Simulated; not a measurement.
In doubt: masses and optical values from hybrid runs of this build are listed as unsure (in some of the runs), which bears on the screening that GW takes from such a start.

Consider LaNbO4 (C2/c).

```yaml
crystal:
  lattice:
    - [3.67080, -5.75950, 0.00000]
    - [3.67080, 5.75950, 0.00000]
    - [-3.40594, 0.00000, 3.93104]
  atoms:
    - { symbol: La, position: [0.62998, 0.37002, 0.25000] }
    - { symbol: La, position: [0.37002, 0.62998, 0.75000] }
    - { symbol: Nb, position: [0.10210, 0.89790, 0.25000] }
    - { symbol: Nb, position: [0.89790, 0.10210, 0.75000] }
    - { symbol: O, position: [0.05525, 0.64923, 0.34152] }
    - { symbol: O, position: [0.35077, 0.94475, 0.15848] }
    - { symbol: O, position: [0.94475, 0.35077, 0.65848] }
    - { symbol: O, position: [0.64923, 0.05525, 0.84152] }
    - { symbol: O, position: [0.79536, 0.73160, 0.81300] }
    - { symbol: O, position: [0.26840, 0.20464, 0.68700] }
    - { symbol: O, position: [0.20464, 0.26840, 0.18700] }
    - { symbol: O, position: [0.73160, 0.79536, 0.31300] }
```

Geometry: measured cell, ions relaxed with LDA. The runs that relaxed it are not among those shown. Spin-orbit coupling is left out unless a run names it. PAW set soft_2, made with PBE.

Gaps computed with an electronic-structure code without a self-energy: HSE06 5.23 eV and PBE0 6.00 eV.

Q: Estimate the G0W0@HSE06 gap with 4×4×4 mesh, 355 empty bands, screening to 96 eV, default PAW files.

About 5.74 eV: on its mesh the run moves the gap from 5.23 eV by +0.51 eV. Among the scalar-relativistic levels given, PBE0 is nearest (+0.26 eV). Bands and cutoff are finite, so the gap is not at the basis limit. The miss can reach some tenths of an eV and take either sign; the mesh is an error of its own. Empty 4f levels lie among the conduction bands. Their place in the start is unsure; it enters the screening, and the edge itself where they lie low. The many-body steps are scalar-relativistic: spin-orbit coupling is not in them.

What the underlying runs cost (LaNbO4, 12 atoms, k-mesh 4×4×4, cutoff 420 eV), all on 1 × NVIDIA GB200 (shared by up to 2 runs) with 24 threads of Arm Neoverse V2, shared host:

| run | level | empty bands | screening cutoff | frequencies | wall time |
| --- | --- | --- | --- | --- | --- |
| SCF and bands | HSE06 | – | – | – | 15 s |
| G0W0 | HSE06 | 355 | 96 eV | contour deformation | 68 s |
| SCF and bands | PBE0 | – | – | – | 14 s |

[Paths, hosts, dates, memory and timing lines, banners, echoed tables and standing remarks are left out of the program output.]

[Logs are printed without paths, hosts, clocks, repeated set-up lines and the standing remarks that a program may print on its own settings, such as how far it seeks lower states.]

[Runs of the session that timed out or met a known fault of the program may be left out.]

[Cells called generated may have been cut or substituted from an entry of the Crystallography Open Database or the Materials Project.]

[Hosts, paths, dates, database ids (printed as entryN), source tags and the programs' standing remarks are cut or masked in the printed files.]
